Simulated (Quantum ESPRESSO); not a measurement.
# Angle-resolved view of trilayer ABC graphene, part 2 of 7

Aim: the bands that angle-resolved photoemission would see on trilayer ABC graphene, and the vacuum level.

What experiments report for this system:
- Work function, 3 ML region: 4.45 eV (threshold X-PEEM, erfc fit, Schottky corrected; furnace (CCS) grown on 6H-SiC(000-1), 3 ML region; local micron-scale region on SiC; graphene electron-doped by interface charge transfer; Schottky-corrected threshold). “Microscopic correlation between chemical and electronic states in epitaxial graphene on SiC(000-1)”, 2011, arxiv:1104.1359.

Quantum ESPRESSO 7.5; DFT, PBEsol, plane waves, ultrasoft GBRV pseudopotentials, scalar-relativistic.

So far, gap on the k-mesh (eV): step 2 (the crystal that the slab is cut from) 0.765.

## (3) Relaxation

System of this step: C. The cell holds 6 atoms: 6 C. Cell: a = 2.456 Å, b = 2.456 Å, c = 21.748 Å, α = 90.0°, β = 90.0°, γ = 120.0°. It derives from C. How the cell was made: sheets cut from a layered crystal; 3 sheets. Regions: L1, 2 atoms (2 C); L2, 2 atoms (2 C); L3, 2 atoms (2 C). Vacuum lies along c.

The cut or typed positions aren't at rest, and spectra shift with geometry, so the relaxation comes first. A dispersion term is on, which sets the spacing of the sheets.

relax.in reads:

```
&control
  calculation = 'relax'
  prefix = 'pes'
  outdir = './tmp'
  pseudo_dir = './pp'
  tprnfor = .true.
  nstep = 45
  forc_conv_thr = 0.00117
/
&system
  ibrav = 0
  nat = 6
  ntyp = 1
  ecutwfc = 40.0
  ecutrho = 200.0
  occupations = 'smearing'
  nbnd = 20
  smearing = 'fd'
  degauss = 0.00367
  vdw_corr = 'dft-d3'
  dftd3_version = 4
/
&electrons
  conv_thr = 6e-09
  mixing_beta = 0.3
  electron_maxstep = 120
  mixing_mode = 'local-TF'
/
&ions
/
ATOMIC_SPECIES
C 12.0110 c_pbesol_v1.2.uspp.F.UPF
CELL_PARAMETERS angstrom
 2.456057423 0.000000000 0.000000000
 -1.228028711 2.127008121 0.000000000
 0.000000000 0.000000000 21.747575083
ATOMIC_POSITIONS crystal
C 0.000000000 0.000000000 0.655133965
C 0.333333333 0.666666667 0.652671521
C 0.333333333 0.666666667 0.501231222
C 0.666666667 0.333333333 0.498768778
C 0.666666667 0.333333333 0.347328479
C 0.000000000 0.000000000 0.344866035
K_POINTS automatic
18 18 1 0 0 0
```

On the command line:

```sh
> OMP_NUM_THREADS=1 mpirun -n 8 pw.x -nk 8 -in relax.in > relax.out
```

What it wrote:

```text
[banner, memory and clock lines left out]
Program PWSCF v.7.5 starts

          URL

     Message from routine setup:
     using ibrav=0 with symmetry is DISCOURAGED, use correct ibrav instead

     G-vector sticks info

     bravais-lattice index     =            0
     lattice parameter (alat)  =       4.6413  a.u.
     unit-cell volume          =     766.6817 (a.u.)^3
     number of atoms/cell      =            6
     number of atomic types    =            1
     number of electrons       =        24.00
     number of Kohn-Sham states=           20
     kinetic-energy cutoff     =      40.0000  Ry
     charge density cutoff     =     200.0000  Ry
     scf convergence threshold =      6.0E-09
     mixing beta               =       0.3000
     number of iterations used =            8  local-TF  mixing
     energy convergence thresh.=      1.0E-04
     force convergence thresh. =      1.2E-03
     Exchange-correlation= SLA  PW   PSX  PSC
                           (   1   4  10   8   0   0   0)
     nstep                     =           45

     celldm(1)=   4.641276  celldm(2)=   0.000000  celldm(3)=   0.000000
     celldm(4)=   0.000000  celldm(5)=   0.000000  celldm(6)=   0.000000

     crystal axes: (cart. coord. in units of alat)
               a(1) = (   1.000000   0.000000   0.000000 )
               a(2) = (  -0.500000   0.866025   0.000000 )
               a(3) = (   0.000000   0.000000   8.854669 )

     reciprocal axes: (cart. coord. in units 2 pi/alat)
               b(1) = (  1.000000  0.577350 -0.000000 )
               b(2) = (  0.000000  1.154701  0.000000 )
               b(3) = (  0.000000 -0.000000  0.112935 )

     PseudoPot. # 1 for C  read from file:
     ./pp/c_pbesol_v1.2.uspp.F.UPF
     Pseudo is Ultrasoft + core correction, Zval =  4.0
     Generated by new atomic code, or converted to UPF format
     Using radial grid of  721 points,  4 beta functions with:
                l(1) =   0
                l(2) =   0
                l(3) =   1
                l(4) =   1
     Q(r) pseudized with  8 coefficients,  rinner =    1.100   1.100   1.100

     atomic species   valence    mass     pseudopotential
     C                 4.00    12.01100     C ( 1.00)

     12 Sym. Ops., with inversion, found

   Cartesian axes

     site n.     atom                  positions (alat units)
         1        C      tau(   1) = (   0.0000000   0.0000000   5.8009943  )
         2        C      tau(   2) = (  -0.0000000   0.5773503   5.7791902  )
         3        C      tau(   3) = (  -0.0000000   0.5773503   4.4382365  )
         4        C      tau(   4) = (   0.5000000   0.2886751   4.4164323  )
         5        C      tau(   5) = (   0.5000000   0.2886751   3.0754787  )
         6        C      tau(   6) = (   0.0000000   0.0000000   3.0536745  )

     DFT-D3 Dispersion Correction (3-body terms):
       Reference C6 values for interpolation:

         atom   Coordination number   C6
         C          0.000            98.23
         C          0.987            86.49
         C          1.998            58.72
         C          2.999            51.56
         C          3.984            36.41

       Values used:

         atom   Coordination number  R0_AB[au]  C6      C8
         C          3.330            2.750     47.96   1387.07
         C          3.330            2.750     47.94   1386.49
         C          3.337            2.750     47.80   1382.52
         C          3.337            2.750     47.80   1382.52
         C          3.330            2.750     47.94   1386.49
         C          3.330            2.750     47.96   1387.07

         Molecular C6 ( Ry / a.u.^6 ) =      1724.41

     number of k points=    37  Fermi-Dirac smearing, width (Ry)=  0.0037
                       cart. coord. in units 2pi/alat
        k(    1) = (   0.0000000   0.0000000   0.0000000), wk =   0.0061728
        k(    2) = (   0.0000000   0.0641500   0.0000000), wk =   0.0370370
        k(    3) = (   0.0000000   0.1283001   0.0000000), wk =   0.0370370
        k(    4) = (   0.0000000   0.1924501   0.0000000), wk =   0.0370370
        k(    5) = (   0.0000000   0.2566001   0.0000000), wk =   0.0370370
        k(    6) = (   0.0000000   0.3207501   0.0000000), wk =   0.0370370
        k(    7) = (   0.0000000   0.3849002   0.0000000), wk =   0.0370370
        k(    8) = (   0.0000000   0.4490502   0.0000000), wk =   0.0370370
        k(    9) = (   0.0000000   0.5132002   0.0000000), wk =   0.0370370
        k(   10) = (   0.0000000  -0.5773503   0.0000000), wk =   0.0185185
        k(   11) = (   0.0555556   0.0962250   0.0000000), wk =   0.0370370
        k(   12) = (   0.0555556   0.1603751   0.0000000), wk =   0.0740741
        k(   13) = (   0.0555556   0.2245251   0.0000000), wk =   0.0740741
        k(   14) = (   0.0555556   0.2886751   0.0000000), wk =   0.0740741
        k(   15) = (   0.0555556   0.3528252   0.0000000), wk =   0.0740741
        k(   16) = (   0.0555556   0.4169752   0.0000000), wk =   0.0740741
[...]
k(   30) = (   0.1666667   0.5452753   0.0000000), wk =   0.0740741
        k(   31) = (   0.2222222   0.3849002   0.0000000), wk =   0.0370370
        k(   32) = (   0.2222222   0.4490502   0.0000000), wk =   0.0740741
        k(   33) = (   0.2222222   0.5132002   0.0000000), wk =   0.0740741
        k(   34) = (   0.2222222   0.5773503   0.0000000), wk =   0.0370370
        k(   35) = (   0.2777778   0.4811252   0.0000000), wk =   0.0370370
        k(   36) = (   0.2777778   0.5452753   0.0000000), wk =   0.0740741
        k(   37) = (   0.3333333   0.5773503   0.0000000), wk =   0.0123457

     Dense  grid:    36713 G-vectors     FFT dimensions: (  24,  24, 192)

     Smooth grid:    26313 G-vectors     FFT dimensions: (  20,  20, 180)

     Initial potential from superposition of free atoms

     starting charge      23.9998, renormalised to      24.0000

     negative rho (up, down):  2.862E-04 0.000E+00
     Starting wfcs are   24 randomized atomic wfcs

     per-process dynamical memory:    36.3 Mb

     Self-consistent Calculation

     iteration #  1     ecut=    40.00 Ry     beta= 0.30
     Davidson diagonalization with overlap
     ethr =  1.00E-02,  avg # of iterations =  5.4

     negative rho (up, down):  1.372E-06 0.000E+00

     total energy              =     -69.05045734 Ry
     estimated scf accuracy    <       0.57717574 Ry

     iteration #  2     ecut=    40.00 Ry     beta= 0.30
     Davidson diagonalization with overlap
     ethr =  2.40E-03,  avg # of iterations =  1.5

     total energy              =     -68.82442625 Ry
[...]
iteration # 10     ecut=    40.00 Ry     beta= 0.30
     Davidson diagonalization with overlap
     ethr =  1.33E-11,  avg # of iterations =  1.0

     negative rho (up, down):  1.266E-04 0.000E+00

     total energy              =     -68.88577682 Ry
     estimated scf accuracy    <          2.3E-09 Ry

     iteration # 11     ecut=    40.00 Ry     beta= 0.30
     Davidson diagonalization with overlap
     ethr =  9.52E-12,  avg # of iterations =  2.0

     negative rho (up, down):  1.279E-04 0.000E+00

     End of self-consistent calculation

[...]
k = 0.0000-0.5774 0.0000 (  3292 PWs)   bands (ev):

[...]
the Fermi energy is     0.9206 ev

!    total energy              =     -68.88577681 Ry
     estimated scf accuracy    <          3.1E-10 Ry
     smearing contrib. (-TS)   =      -0.00006382 Ry
     internal energy E=F+TS    =     -68.88571299 Ry

     The total energy is F=E-TS. E is the sum of the following terms:
     one-electron contribution =    -849.07592903 Ry
     hartree contribution      =     431.02547741 Ry
     xc contribution           =     -21.66640427 Ry
     ewald contribution        =     370.86781200 Ry
     DFT-D3 Dispersion         =      -0.03666911 Ry

     convergence has been achieved in  11 iterations

     negative rho (up, down):  1.279E-04 0.000E+00

     Forces acting on atoms (cartesian axes, Ry/au):

     atom    1 type  1   force =     0.00000000    0.00000000   -0.00004907
     atom    2 type  1   force =     0.00000000    0.00000000   -0.00013030
     atom    3 type  1   force =    -0.00000000    0.00000000   -0.00006739
     atom    4 type  1   force =     0.00000000   -0.00000000    0.00006739
     atom    5 type  1   force =     0.00000000    0.00000000    0.00013030
     atom    6 type  1   force =     0.00000000    0.00000000    0.00004907

     Total force =     0.000219     Total SCF correction =     0.000011
     Energy error            =      4.9E-04 Ry
     Gradient error          =      1.3E-04 Ry/Bohr

     number of scf cycles    =   3
     number of bfgs steps    =   2

     energy             old  =     -68.8852854079 Ry
     energy             new  =     -68.8857768136 Ry

     CASE: energy            _new < energy            _old

     new trust radius        =       0.0001312284 bohr
     new conv_thr            =            6.0E-11 Ry

ATOMIC_POSITIONS (crystal)
C                0.0000000000        0.0000000000        0.6539047742
C                0.3333333330        0.6666666670        0.6538803951
C                0.3333333330        0.6666666670        0.5000260903
C                0.6666666670        0.3333333330        0.4999739097
C                0.6666666670        0.3333333330        0.3461196049
C                0.0000000000       -0.0000000000        0.3460952258

     XML data file
     NEW-OLD atomic charge density approx. for the potential

     negative rho (up, down):  1.278E-04 0.000E+00

     per-process dynamical memory:    38.8 Mb

     Self-consistent Calculation

     iteration #  1     ecut=    40.00 Ry     beta= 0.30
     Davidson diagonalization with overlap
     ethr =  1.00E-06,  avg # of iterations =  1.0

     Threshold (ethr) on eigenvalues was too large:
     Diagonalizing with lowered threshold

     Davidson diagonalization with overlap
     ethr =  2.16E-11,  avg # of iterations =  3.0

     negative rho (up, down):  1.279E-04 0.000E+00

     total energy              =     -68.88577686 Ry
     estimated scf accuracy    <          7.4E-09 Ry

     iteration #  2     ecut=    40.00 Ry     beta= 0.30
     Davidson diagonalization with overlap
     ethr =  3.07E-11,  avg # of iterations =  1.0

     negative rho (up, down):  1.279E-04 0.000E+00

     total energy              =     -68.88577686 Ry
     estimated scf accuracy    <          4.2E-09 Ry

     iteration #  3     ecut=    40.00 Ry     beta= 0.30
     Davidson diagonalization with overlap
     ethr =  1.75E-11,  avg # of iterations =  2.0

     negative rho (up, down):  1.279E-04 0.000E+00

     End of self-consistent calculation

[...]
k = 0.0000-0.5774 0.0000 (  3292 PWs)   bands (ev):

[...]
k = 0.1667 0.5453 0.0000 (  3262 PWs)   bands (ev):

[...]
10.9507  11.1694  11.9241  12.0778

          k = 0.2222 0.3849 0.0000 (  3291 PWs)   bands (ev):

[...]
9.3966  10.0438  10.7968  11.2965

          k = 0.2222 0.4491 0.0000 (  3260 PWs)   bands (ev):

[...]
10.5596  11.1212  11.7575  11.9594

          k = 0.2222 0.5132 0.0000 (  3237 PWs)   bands (ev):

[...]
11.5765  11.7834  11.9758  12.3315

          k = 0.2222 0.5774 0.0000 (  3232 PWs)   bands (ev):

   -12.5912 -12.5543 -12.5143 -11.6899 -11.6639 -11.6433  -8.4024  -8.3634
    -8.3230  -0.6722  -0.4396  -0.1634   2.0658   2.1369   2.1584  11.7163
    11.8113  11.9105  12.3631  12.6595

          k = 0.2778 0.4811 0.0000 (  3247 PWs)   bands (ev):

   -13.4407 -13.3673 -13.2927 -10.3597 -10.3299 -10.2989  -8.8503  -8.8277
    -8.8068  -1.3351  -0.8860  -0.4184   2.4823   2.7146   2.9423  11.3801
    11.4472  11.6476  11.8091  12.9219

          k = 0.2778 0.5453 0.0000 (  3229 PWs)   bands (ev):

   -12.4725 -12.4128 -12.3527 -11.1971 -11.1598 -11.1205  -9.2960  -9.2656
    -9.2338  -0.3414  -0.0147   0.3189   1.6318   1.8205   2.0182  11.4116
    11.4944  11.5749  12.8389  13.4243

          k = 0.3333 0.5774 0.0000 (  3213 PWs)   bands (ev):

   -11.6704 -11.6704 -11.6195 -11.6182 -11.5718 -11.5718  -9.7418  -9.7418
    -9.7411   0.5726   0.5726   0.9114   0.9298   1.2674   1.2674  11.2688
    11.3601  11.3601  13.6011  13.6454

     the Fermi energy is     0.9206 ev

!    total energy              =     -68.88577686 Ry
     estimated scf accuracy    <          1.6E-11 Ry
     smearing contrib. (-TS)   =      -0.00006382 Ry
     internal energy E=F+TS    =     -68.88571304 Ry

     The total energy is F=E-TS. E is the sum of the following terms:
     one-electron contribution =    -849.09255851 Ry
     hartree contribution      =     431.03378825 Ry
     xc contribution           =     -21.66640686 Ry
     ewald contribution        =     370.87613355 Ry
     DFT-D3 Dispersion         =      -0.03666947 Ry

     convergence has been achieved in   3 iterations

     negative rho (up, down):  1.279E-04 0.000E+00

     Forces acting on atoms (cartesian axes, Ry/au):

     atom    1 type  1   force =     0.00000000   -0.00000000   -0.00007802
     atom    2 type  1   force =     0.00000000    0.00000000   -0.00010079
     atom    3 type  1   force =     0.00000000    0.00000000   -0.00002123
     atom    4 type  1   force =     0.00000000    0.00000000    0.00002123
     atom    5 type  1   force =    -0.00000000   -0.00000000    0.00010079
     atom    6 type  1   force =    -0.00000000   -0.00000000    0.00007802

     Total force =     0.000183     Total SCF correction =     0.000002
     Energy error            =      4.2E-08 Ry
     Gradient error          =      1.0E-04 Ry/Bohr

     bfgs converged in   4 scf cycles and   3 bfgs steps
     (criteria: energy <  1.0E-04 Ry, force <  1.2E-03 Ry/Bohr)

     End of BFGS Geometry Optimization

     Final energy             =     -68.8857768558 Ry

     File ./tmp/pes.bfgs deleted, as requested
Begin final coordinates

ATOMIC_POSITIONS (crystal)
C                0.0000000000        0.0000000000        0.6539047742
C                0.3333333330        0.6666666670        0.6538803951
C                0.3333333330        0.6666666670        0.5000260903
C                0.6666666670        0.3333333330        0.4999739097
C                0.6666666670        0.3333333330        0.3461196049
C                0.0000000000       -0.0000000000        0.3460952258
End final coordinates

     XML data file, charge density, pseudopotentials, collected wavefunctions

                                        0.00s GPU  (    1016 calls)
```

Elapsed: 25 s, on 8 MPI ranks of Arm Neoverse V2, shared host; 3.3 min of CPU time.

Relaxation path:

```tsv
step	energy less that of the first step (eV)	largest force (eV/Å)
1	0.0000	0.8983
2	-0.0637	0.2762
3	-0.0703	0.0034
4	-0.0703	0.0026
```

The atoms that moved most (Å):

```tsv
atom	dx	dy	dz	length
C6	0.000	0.000	0.027	0.027
C1	0.000	0.000	-0.027	0.027
C2	0.000	0.000	0.026	0.026
C5	0.000	0.000	-0.026	0.026
C3	0.000	0.000	-0.026	0.026
C4	0.000	0.000	0.026	0.026
```

This step gave:

```yaml
free_energy: -937.2387 eV
fermi_energy: 0.9206 eV
```

The relaxation ends 12 meV an atom lower, with a largest force of 0.0026 eV/Å.

(Continued in part 3 of 7.)

[Logs are printed without paths, hosts, clocks, repeated set-up lines and the standing remarks that a program may print on its own settings, such as how far it seeks lower states.]

[Hosts, paths, dates, database ids (printed as entryN), source tags and the programs' standing remarks are cut or masked in the printed files.]

[Maps of the electrostatic potential energy from the unnamed code leave out the sawtooth potential of an applied field or a dipole correction, so their vacuum need not be flat; work functions include it.]
